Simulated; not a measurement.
# The self-interstitial P_i (6-fold void) in BP (F-43m) at charge +1

Aim: the structure, spin and electronic states of P_i (6-fold void) in BP (F-43m) with charge +1. The model is a cell of 54 host atoms with 1 P put in.

Main program and level: unnamed code; plane-wave PAW DFT, r2SCAN; relaxation and single points of a defect supercell at fixed charge in a uniform background.

## (1) Starting point

The cell holds 55 atoms: 27 B and 28 P. Its edges and angles: a = 9.623 Å, b = 9.623 Å, c = 9.623 Å, α = 60.0°, β = 60.0°, γ = 60.0°. It derives from BP (space group F-43m). Nearest the centre at fractional (0.792, 0.125, 0.292): P55 at 0.00 Å, P38 at 1.88 Å, B3 at 1.88 Å, B45 at 1.88 Å, P50 at 1.88 Å, P20 at 1.88 Å, B39 at 1.88 Å, P52 at 2.95 Å. The cell carries charge +1.

Structure file:

```xyz
55
Lattice="0.0000 6.8046 6.8046 6.8046 0.0000 6.8046 6.8046 6.8046 0.0000" Properties=species:S:1:pos:R:3 pbc="T T T"
B     0.0000    0.0000    0.0000
P     3.4023    3.4023    3.4023
B     2.2682    2.2682    0.0000
P     5.6705    5.6705    3.4023
B     4.5364    4.5364    0.0000
P     7.9386    7.9386    3.4023
B     2.2682    0.0000    2.2682
P     5.6705    3.4023    5.6705
B     4.5364    2.2682    2.2682
P     7.9386    5.6705    5.6705
B     6.8046    4.5364    2.2682
P    10.2068    7.9386    5.6705
B     4.5364    0.0000    4.5364
P     7.9386    3.4023    7.9386
B     6.8046    2.2682    4.5364
P    10.2068    5.6705    7.9386
B     9.0727    4.5364    4.5364
P    12.4750    7.9386    7.9386
B     0.0000    2.2682    2.2682
P     3.4023    5.6705    5.6705
B     2.2682    4.5364    2.2682
P     5.6705    7.9386    5.6705
B     4.5364    6.8046    2.2682
P     7.9386   10.2068    5.6705
B     2.2682    2.2682    4.5364
P     5.6705    5.6705    7.9386
B     4.5364    4.5364    4.5364
P     7.9386    7.9386    7.9386
B     6.8046    6.8046    4.5364
P    10.2068   10.2068    7.9386
B     4.5364    2.2682    6.8046
P     7.9386    5.6705   10.2068
B     6.8046    4.5364    6.8046
P    10.2068    7.9386   10.2068
B     9.0727    6.8046    6.8046
P    12.4750   10.2068   10.2068
B     0.0000    4.5364    4.5364
P     3.4023    7.9386    7.9386
B     2.2682    6.8046    4.5364
P     5.6705   10.2068    7.9386
B     4.5364    9.0727    4.5364
P     7.9386   12.4750    7.9386
B     2.2682    4.5364    6.8046
P     5.6705    7.9386   10.2068
B     4.5364    6.8046    6.8046
P     7.9386   10.2068   10.2068
B     6.8046    9.0727    6.8046
P    10.2068   12.4750   10.2068
B     4.5364    4.5364    9.0727
P     7.9386    7.9386   12.4750
B     6.8046    6.8046    9.0727
P    10.2068   10.2068   12.4750
B     9.0727    9.0727    9.0727
P    12.4750   12.4750   12.4750
P     2.8352    7.3716    6.2375
```

Screening for the image-charge correction: ε∞ = 9.31, ε0 = 9.42, computed on the host (DFPT, PBEsol, on the r2SCAN cell), and a cell off the functional's own equilibrium shifts the ionic part.

The cell's shortest repeat is 9.6 Å.

## (2) Geometry, r2SCAN

Random displacements of about 0.05 Å break the site symmetry at the start, so that the relaxation can reach a distorted minimum if there is one. Forces are taken on a 2×2×2 shifted mesh. The cell holds 1 electron fewer than the neutral one, with a uniform background that keeps it neutral on the whole.

The input, qp1.relax/input.yaml:

```yaml
crystal:
  lattice:
    - [0.0, 2.26818541, 2.26818541]
    - [2.26818541, 0.0, 2.26818541]
    - [2.26818541, 2.26818541, 0.0]
  atoms:
    - { symbol: B, position: [0.0, 0.0, 0.0] }
    - { symbol: P, position: [0.75, 0.75, 0.75] }
  supercell: [3, 3, 3]
  defects:
    - { interstitial: { symbol: P, position: [0.791667, 0.125, 0.291667] } }
total_charge: 1
basis:
  ecutwfc: 500
  xc_grid: 2
hamiltonian:
  xc: r2scan
  pseudopotentials: { kind: paw, paw: { folder: soft_1 } }
kpoints:
  mp_grid: { grid: [2, 2, 2], shift: [0.5, 0.5, 0.5] }
scf:
  occupations: { method: fixed }
  max_iter: 100
output:
  forces: true
  charged_corrections: { epsilon: 9.31, static_epsilon: 9.42 }
relax:
  f_tol: 0.02
  max_steps: 80
  random_displacement: { amplitude: 0.05, seed: 9551 }
checkpoint:
  write: "../qp1.relax.run"
  compress: false
  write_wavefunctions: true
  write_every: 100000
```

Launch:

```
$ dft run input.yaml --threads 4 --pin off --max-ram 7536MiB --backend cpu --events-out ev --progress --plain --runs-dir out
```

Numbers of over 12 decimals in the logs are rounded to 6 here.

The log of the run:

```text
[... repeated set-up lines and file paths are left out, and long positions are rounded to six places ...]
Engine: dft, x86_64-unknown-linux-gnu
Pseudopotentials: kind: paw
Pseudopotential: B, paw, valence charge 3, recommended cutoff 500 eV (meta_gga), soft_1/B.paw
Pseudopotential: P, paw, valence charge 5, recommended cutoff 500 eV (meta_gga), soft_1/P.paw
Functional definition: r2SCAN
  parameter k0 = 0.174
  parameter k1 = 0.065
  parameter a1 = 4.9479
  exchange = r2scan_x(k0 = k0, k1 = k1, a1 = a1)
  correlation = r2scan_c
Crystal: 55 atoms, lattice volume = 630.129 Å³
Basis set: ecut = 500 eV, 16049 PW (Γ), exchange–correlation on 144×144×144 points (8 copies of the dense FFT grid, shifted against one another)
Bands: 165, of which v1, the nominal top of the filled ones, is band 110 counted from 1 (109 counted from 0)
Symmetry: 1 space group operations
k-points: 4 of 8 (time reversal used)
Non-local potential: B, projectors of the file, l = 0: 2, l = 1: 2, l = 2: 1
Non-local potential: P, projectors of the file, l = 0: 2, l = 1: 2, l = 2: 1
PAW form: soft (Blöchl's): semilocal exchange-correlation on the pseudo side does not see the compensation charge
PAW frozen core: B, regenerated for the run's functional (the file was generated under x = pbe(κ = 0.804, μ = 0.219515), c = pbe(β = 0.066725))
PAW frozen core: P, regenerated for the run's functional (the file was generated under x = pbe(κ = 0.804, μ = 0.219515), c = pbe(β = 0.066725))
PAW one-centre angular grid: B, 302 points (default); XC on 223 of its mesh's 2233 points in the sphere
PAW one-centre angular grid: P, 302 points (default); XC on 160 Gauss nodes
Initial density: superposition of atomic densities (chi_scale 0.1, normalization cell, long waves kept (reshape's long-wave potential 0.02 eV rms))
Initial wavefunctions: pseudopotential atomic-orbital guess
Functional: x = r2scan, c = r2scan; τ floored in thin density (d = 2e-4 eV/Å³)
SCF iter   1: F=—  HF=-25517.044964 eV  |F-HF|=—  |Δ(HF+E_count)|=         —  Δρ=8.64e-2  dr2=5.19e1  dr2_τ=5.94e0  ethr=3.10e-3  ⟨swp⟩=6.8  Hψ=2541  notcnv=0  defer=212
preconditioner: auto → Resta (q_TF=auto, 2.289 Å⁻¹)  ε∞=4.5  [insulator: Δε(μ)=0.725 eV  Ē_g=11.758 eV  n_scr=136 (ndim 8)  ℏωp=21.9 eV  f_vac=0.000  ε∞_Penn≈4.5]
SCF iter   2: F=—  HF=-25507.158604 eV  |F-HF|=—  |Δ(HF+E_count)|=    9.89e0  Δρ=4.30e-2  dr2=1.14e1  dr2_τ=2.42e-1  ethr=3.10e-3  ⟨swp⟩=3.0  Hψ=1163  notcnv=0  defer=209
SCF iter   3: F=—  HF=-25505.986039 eV  |F-HF|=—  |Δ(HF+E_count)|=    1.17e0  Δρ=8.43e-3  dr2=4.93e-1  dr2_τ=1.75e-2  ethr=3.10e-3  ⟨swp⟩=3.0  Hψ=897  notcnv=0  defer=212
SCF iter   4: F=—  HF=-25506.010081 eV  |F-HF|=—  |Δ(HF+E_count)|=   2.40e-2  Δρ=1.58e-3  dr2=1.41e-2  dr2_τ=8.67e-4  ethr=2.24e-4  ⟨swp⟩=3.2  Hψ=912  notcnv=0  defer=212
SCF iter   5: F=—  HF=-25506.013648 eV  |F-HF|=—  |Δ(HF+E_count)|=   3.57e-3  Δρ=4.22e-4  dr2=2.81e-3  dr2_τ=1.28e-4  ethr=6.42e-6  ⟨swp⟩=4.8  Hψ=1205  notcnv=0  defer=212
SCF iter   6: F=—  HF=-25506.013228 eV  |F-HF|=—  |Δ(HF+E_count)|=   4.20e-4  Δρ=9.82e-5  dr2=6.92e-5  dr2_τ=3.08e-6  ethr=1.28e-6  ⟨swp⟩=3.8  Hψ=1134  notcnv=0  defer=212
SCF iter   7: F=-25506.013230 eV  HF=-25506.013235 eV  |F-HF|=4.31e-6  |Δ(HF+E_count)|=   6.17e-6  Δρ=2.28e-5  dr2=6.32e-6  dr2_τ=2.71e-7  ethr=4.55e-9  ⟨swp⟩=6.2  Hψ=2517  notcnv=0
SCF 1 converged in 7 iterations: F = -25506.013230 eV  dr2 = 6.32e-6
  greatest PAW one-centre occupation: 0.844 electrons in one spin orbital (limit 2), on the P atom at site 54 (counted from 0), in its partial waves of l = 0
relax step   1: F+E_penalty+E_count = -25506.01323025 eV  Δ(F+E_penalty+E_count) = +0.000e0 eV  max|allowed force component| = 1.106e1 eV/Å  Δτ_max = 0.0000 Å  (7 SCF iters, dr2 threshold 1.00e-5 eV, accepted)
[... the SCF cycles and remarks between the steps are left out from here to the last step ...]
relax step   2: F+E_penalty+E_count = -25510.04711553 eV  Δ(F+E_penalty+E_count) = -4.034e0 eV  max|allowed force component| = 3.816e0 eV/Å  Δτ_max = 0.1581 Å  (5 SCF iters, dr2 threshold 1.00e-4 eV, accepted)
relax step   3: F+E_penalty+E_count = -25511.00503068 eV  Δ(F+E_penalty+E_count) = -9.579e-1 eV  max|allowed force component| = 2.858e-1 eV/Å  Δτ_max = 0.1477 Å  (5 SCF iters, dr2 threshold 1.00e-4 eV, accepted)
relax step   4: F+E_penalty+E_count = -25510.99748288 eV  Δ(F+E_penalty+E_count) = +7.548e-3 eV  max|allowed force component| = 6.486e-1 eV/Å  Δτ_max = 0.1438 Å  (5 SCF iters, dr2 threshold 5.11e-6 eV, rejected (line search))
relax step   5: F+E_penalty+E_count = -25511.02735642 eV  Δ(F+E_penalty+E_count) = -2.233e-2 eV  max|allowed force component| = 6.005e-2 eV/Å  Δτ_max = 0.0602 Å  (6 SCF iters, accepted)
relax step   6: F+E_penalty+E_count = -25511.02806956 eV  Δ(F+E_penalty+E_count) = -7.131e-4 eV  max|allowed force component| = 2.761e-2 eV/Å  Δτ_max = 0.0056 Å  (5 SCF iters, accepted)
relax step   7: F+E_penalty+E_count = -25511.02860625 eV  Δ(F+E_penalty+E_count) = -5.367e-4 eV  max|allowed force component| = 3.291e-2 eV/Å  Δτ_max = 0.0193 Å  (6 SCF iters, accepted)
relax step   8: F+E_penalty+E_count = -25511.03037254 eV  Δ(F+E_penalty+E_count) = -1.766e-3 eV  max|allowed force component| = 8.307e-2 eV/Å  Δτ_max = 0.0450 Å  (6 SCF iters, accepted)
relax step   9: F+E_penalty+E_count = -25511.04038470 eV  Δ(F+E_penalty+E_count) = -1.001e-2 eV  max|allowed force component| = 7.854e-1 eV/Å  Δτ_max = 0.1987 Å  (6 SCF iters, dr2 threshold 6.90e-6 eV, accepted)
relax step  10: F+E_penalty+E_count = -25511.16197908 eV  Δ(F+E_penalty+E_count) = -1.216e-1 eV  max|allowed force component| = 1.238e0 eV/Å  Δτ_max = 0.2000 Å  (5 SCF iters, dr2 threshold 1.00e-4 eV, accepted)
relax step  11: F+E_penalty+E_count = -25511.28150240 eV  Δ(F+E_penalty+E_count) = -1.195e-1 eV  max|allowed force component| = 7.924e-1 eV/Å  Δτ_max = 0.0997 Å  (5 SCF iters, dr2 threshold 1.00e-4 eV, accepted)
relax step  12: F+E_penalty+E_count = -25511.46232813 eV  Δ(F+E_penalty+E_count) = -1.808e-1 eV  max|allowed force component| = 6.321e-1 eV/Å  Δτ_max = 0.2000 Å  (5 SCF iters, dr2 threshold 1.00e-4 eV, accepted)
relax step  13: F+E_penalty+E_count = -25511.52301395 eV  Δ(F+E_penalty+E_count) = -6.069e-2 eV  max|allowed force component| = 1.983e-1 eV/Å  Δτ_max = 0.0676 Å  (4 SCF iters, dr2 threshold 1.00e-4 eV, accepted)
relax step  14: F+E_penalty+E_count = -25511.52729838 eV  Δ(F+E_penalty+E_count) = -4.284e-3 eV  max|allowed force component| = 7.309e-2 eV/Å  Δτ_max = 0.0273 Å  (4 SCF iters, dr2 threshold 3.87e-6 eV, accepted)
relax step  15: F+E_penalty+E_count = -25511.52847168 eV  Δ(F+E_penalty+E_count) = -1.173e-3 eV  max|allowed force component| = 3.920e-2 eV/Å  Δτ_max = 0.0120 Å  (4 SCF iters, dr2 threshold 5.26e-7 eV, accepted)
SCF iter   1: F=—  HF=-25511.528863 eV  |F-HF|=—  |Δ(HF+E_count)|=         —  Δρ=2.01e-4  dr2=1.89e-4  dr2_τ=1.02e-4  ethr=8.81e-7  ⟨swp⟩=5.2  Hψ=1339  notcnv=0  defer=212
SCF iter   2: F=—  HF=-25511.528935 eV  |F-HF|=—  |Δ(HF+E_count)|=   7.24e-5  Δρ=1.14e-4  dr2=4.82e-5  dr2_τ=6.87e-7  ethr=8.58e-8  ⟨swp⟩=2.0  Hψ=897  notcnv=0  defer=212
SCF iter   3: F=—  HF=-25511.528728 eV  |F-HF|=—  |Δ(HF+E_count)|=   2.07e-4  Δρ=1.55e-5  dr2=1.29e-6  dr2_τ=7.43e-8  ethr=2.19e-8  ⟨swp⟩=2.0  Hψ=799  notcnv=0  defer=212
SCF iter   4: F=-25511.528728 eV  HF=-25511.528728 eV  |F-HF|=2.31e-8  |Δ(HF+E_count)|=   2.63e-7  Δρ=3.60e-6  dr2=6.25e-8  dr2_τ=2.21e-9  ethr=4.55e-11  ⟨swp⟩=4.0  Hψ=2660  notcnv=0
SCF 16 converged in 4 iterations: F = -25511.528728 eV  dr2 = 6.25e-8
relax step  16: F+E_penalty+E_count = -25511.52872835 eV  Δ(F+E_penalty+E_count) = -2.567e-4 eV  max|allowed force component| = 6.337e-3 eV/Å  Δτ_max = 0.0054 Å  (4 SCF iters, accepted)
NSCF: frozen V_eff on 4 k-points
the band table was solved once a step of the walk had ended and its energy, with any forces and stress, was formed, with the checks that follow a solve (4031 applications of the Hamiltonian). They found nothing against the state; [...]
iter 1 solved again at ethr=2.85e-11 eV; its pass at ethr=3.10e-3 eV (dr2=6.26e-8 eV) is discarded
SCF iter   1: F=—  HF=-25511.528728 eV  |F-HF|=—  |Δ(HF+E_count)|=         —  Δρ=3.60e-6  dr2=6.26e-8  dr2_τ=2.21e-9  ethr=2.85e-11  ⟨swp⟩=1.0  Hψ=1836  notcnv=0
SCF iter   2: F=-25511.528728 eV  HF=-25511.528728 eV  |F-HF|=1.26e-8  |Δ(HF+E_count)|=   2.14e-8  Δρ=2.18e-6  dr2=2.06e-8  dr2_τ=3.20e-10  ethr=2.85e-11  ⟨swp⟩=4.5  Hψ=1588  notcnv=0
SCF 17 converged in 2 iterations: F = -25511.528728 eV  dr2 = 2.06e-8
NSCF: frozen V_eff on 4 k-points
the band table was solved once a step of the walk had ended and its energy, with any forces and stress, was formed, with the checks that follow a solve (2475 applications of the Hamiltonian). They found nothing against the state; [...]
SCF converged after 2 iterations
Free energy (F): -25511.528728 eV
Harris-Foulkes:  -25511.528728 eV  (|F-HF|=1.26e-8)
Internal energy: -25511.528728 eV  (E = F + TS)
E sigma→0 (E₀):  -25511.528728 eV
Fermi energy:    9.785947 eV
--- Per-component energies (eV) ---
  E_band       = 574.008097
  E_kinetic    = 3347.012121
  E_local      = -1660.505913  (includes V_loc(G=0)·N_el)
  E_nonlocal   = 1084.673966
  E_hartree    = 480.909281
  E_xc         = -2810.304009
  E_vxc        = -3011.221602  (∫ρ·V_xc dr)
  E_paw        = -17998.942488  (= ΣΔE_a)
  E_vpaw       = -284.612040  (= ΣTr[D̂ρ^β])
  E_aug_tail   = 0.000007  (compensation charges beyond the density's cutoff)
  E_vtau       = 136.842962  (kinetic-family band-sum trace: ∫τ·v_τ [+ j·A + Jᵃ·Aᵃ] dr)
  E_ewald      = -7951.330171
  E_core_change = -3.041523  (= ΣΔE_core)
  E_smearing   = -0.000000  (= −TS)
  E_closure    = 0.000000  (closes the sum)
  E_deformation_potential = 16.632637  (in the stress; not in F)
  Σ components = -25511.528728   (vs F -25511.528728, Δ=0.00e0)
--- Forces (eV/Å), atoms counted from 1 ---
  atom   1  B      0.00176190    -0.00059897     0.00133561
  atom   2  P      0.00171633    -0.00104353    -0.00016535
  atom   3  B     -0.00074149    -0.00418098    -0.00309417
  [... 16 atoms left out ...]
  atom  20  P     -0.00011789    -0.00105725     0.00206872
  [... 1 atom left out ...]
  atom  22  P      0.00040663     0.00038903     0.00109085
  [... 15 atoms left out ...]
  atom  38  P     -0.00006663     0.00021431     0.00051421
  atom  39  B     -0.00307428     0.00163329    -0.00049405
  [... 1 atom left out ...]
  atom  41  B      0.00067060     0.00042909    -0.00210247
  [... 3 atoms left out ...]
  atom  45  B      0.00181356    -0.00162907     0.00128473
  [... 4 atoms left out ...]
  atom  50  P      0.00041841    -0.00122500     0.00029695
  [... 1 atom left out ...]
  atom  52  P      0.00031345    -0.00128364     0.00054450
  [... 2 atoms left out ...]
  atom  55  P     -0.00629949     0.00040726     0.00518284
  max |Σ_I F_I| component: 4.72e-3 eV/Å
--- Charged-cell corrections in eV (Makov–Payne, q = +1.000 e, ε = 9.420) ---
  F (periodic)     = -25511.528728  (uncorrected; the corrections below are reported, never added to it)
  E_corr1          = +0.257494  (monopole, q²α_M/2εL)
  F Makov-Payne    = -25511.271234  (F + E_corr1; no measured alignment; for a localised charge, not one spread in a band: unchecked)
  no potential alignment in this run, which stands beside a crystal: run the host's input off dft write-host-input, and read the two finished runs by dft place-levels (neither reads a slab, a wire or a sheet, whose cell leaves a vacuum)
--- Band table (eV) ---
  k-point 0: bands = ["-7.1196", "-6.0514", "-5.4625", "-5.2909", [... 157 left out ...] "15.9231", "16.4727", "16.6632", "16.8546"]
  k-point 1: bands = ["-6.9277", "-6.2667", "-5.8152", "-5.5297", [... 157 left out ...] "15.9021", "15.9496", "15.9864", "16.0451"]
  [... further k-points left out ...]
--- Relaxed structure (16 steps of the walk, 15 accepted, 0 SCFs on fresh bases) ---
  F+E_penalty+E_count = -25511.52872835 eV   max|allowed force component| = 6.337e-3 eV/Å
  atoms:
    - { symbol: B, position: [0.006135, 0.004692, -0.011199] }
    - { symbol: P, position: [0.252003, 0.251288, 0.248335] }
    - { symbol: B, position: [0.015475, 0.001080, 0.329712] }
    [... 16 atoms left out ...]
    - { symbol: P, position: [0.573828, 0.296158, 0.226322] }
    [... 1 atom left out ...]
    - { symbol: P, position: [0.582772, 0.252678, 0.581365] }
    [... 15 atoms left out ...]
    - { symbol: P, position: [0.921546, 0.256110, 0.246176] }
    - { symbol: B, position: [0.613800, -0.051512, 0.392332] }
    [... 1 atom left out ...]
    - { symbol: B, position: [0.666003, 0.000565, 0.663592] }
    [... 3 atoms left out ...]
    - { symbol: B, position: [0.666511, 0.349988, 0.329710] }
    [... 4 atoms left out ...]
    - { symbol: P, position: [0.961545, 0.908449, 0.226354] }
    [... 1 atom left out ...]
    - { symbol: P, position: [0.918121, 0.917349, 0.581362] }
    [... 2 atoms left out ...]
    - { symbol: P, position: [0.733540, 0.068202, 0.342700] }
```

Run time: 2.4 min. Hardware: 4 threads of Intel Xeon 6975P-C (Granite Rapids), shared host; peak memory 3.1 GiB; 8.8 min of CPU time.

Relaxation path:

```
step  energy less that of the first step (eV)  largest force component (eV/Å)
   1                                   0.0000                         11.0579
   2                                  -4.0339                          3.8162
   3                                  -4.9918                          0.2858
   4                                  -4.9843                          0.6486
   5                                  -5.0141                          0.0600
   6                                  -5.0148                          0.0276
   7                                  -5.0154                          0.0329
   8                                  -5.0171                          0.0831
   9                                  -5.0272                          0.7854
  10                                  -5.1487                          1.2383
  11                                  -5.2683                          0.7924
  12                                  -5.4491                          0.6321
  13                                  -5.5098                          0.1983
  14                                  -5.5141                          0.0731
  15                                  -5.5152                          0.0392
  16                                  -5.5155                          0.0063
```

Relaxation step 4 was tried and not accepted.

The atoms that moved most (Å, from the sites as typed, ahead of the random displacement, the mean shift of all atoms taken out):

```
atom      dx      dy      dz  length
 P55  -0.048  -0.048  -0.777   0.780
 B39   0.042   0.042  -0.706   0.708
 P20   0.144  -0.226   0.254   0.369
 P50  -0.225   0.144   0.254   0.369
 P34   0.104   0.105  -0.278   0.315
  B3  -0.026   0.081   0.117   0.145
 B45   0.080  -0.026   0.117   0.144
 P32  -0.051  -0.051  -0.091   0.116
```

The largest force component ends at 0.0063 eV/Å, within the tolerance of 0.02 eV/Å. The energy fell by 5.52 eV, counted from the randomly displaced start.

Neighbours of P55 at the end:

```
atom  distance (Å)
 B39         1.763
 P20         2.079
 P50         2.079
 B45         2.404
  B3         2.405
 P34         2.548
 B41         2.605
 P38         2.705
```

Among the bonds that opened: B39–P50 1.96 to 2.81 Å; B39–P20 1.96 to 2.81 Å.

(Continued in part 2 of 2.)

[Logs are printed without paths, hosts, clocks, repeated set-up lines and the standing remarks that a program may print on its own settings, such as how far it seeks lower states.]

[Hosts, paths, dates, database ids (printed as entryN), source tags and the programs' standing remarks are cut or masked in the printed files.]

[A defect's name tells the site on which it was built; relaxed atoms can leave that site.]

[For some hosts the program warned that the k-mesh of the response run may be too coarse for force constants and the static dielectric constant; such warnings are not shown here.]
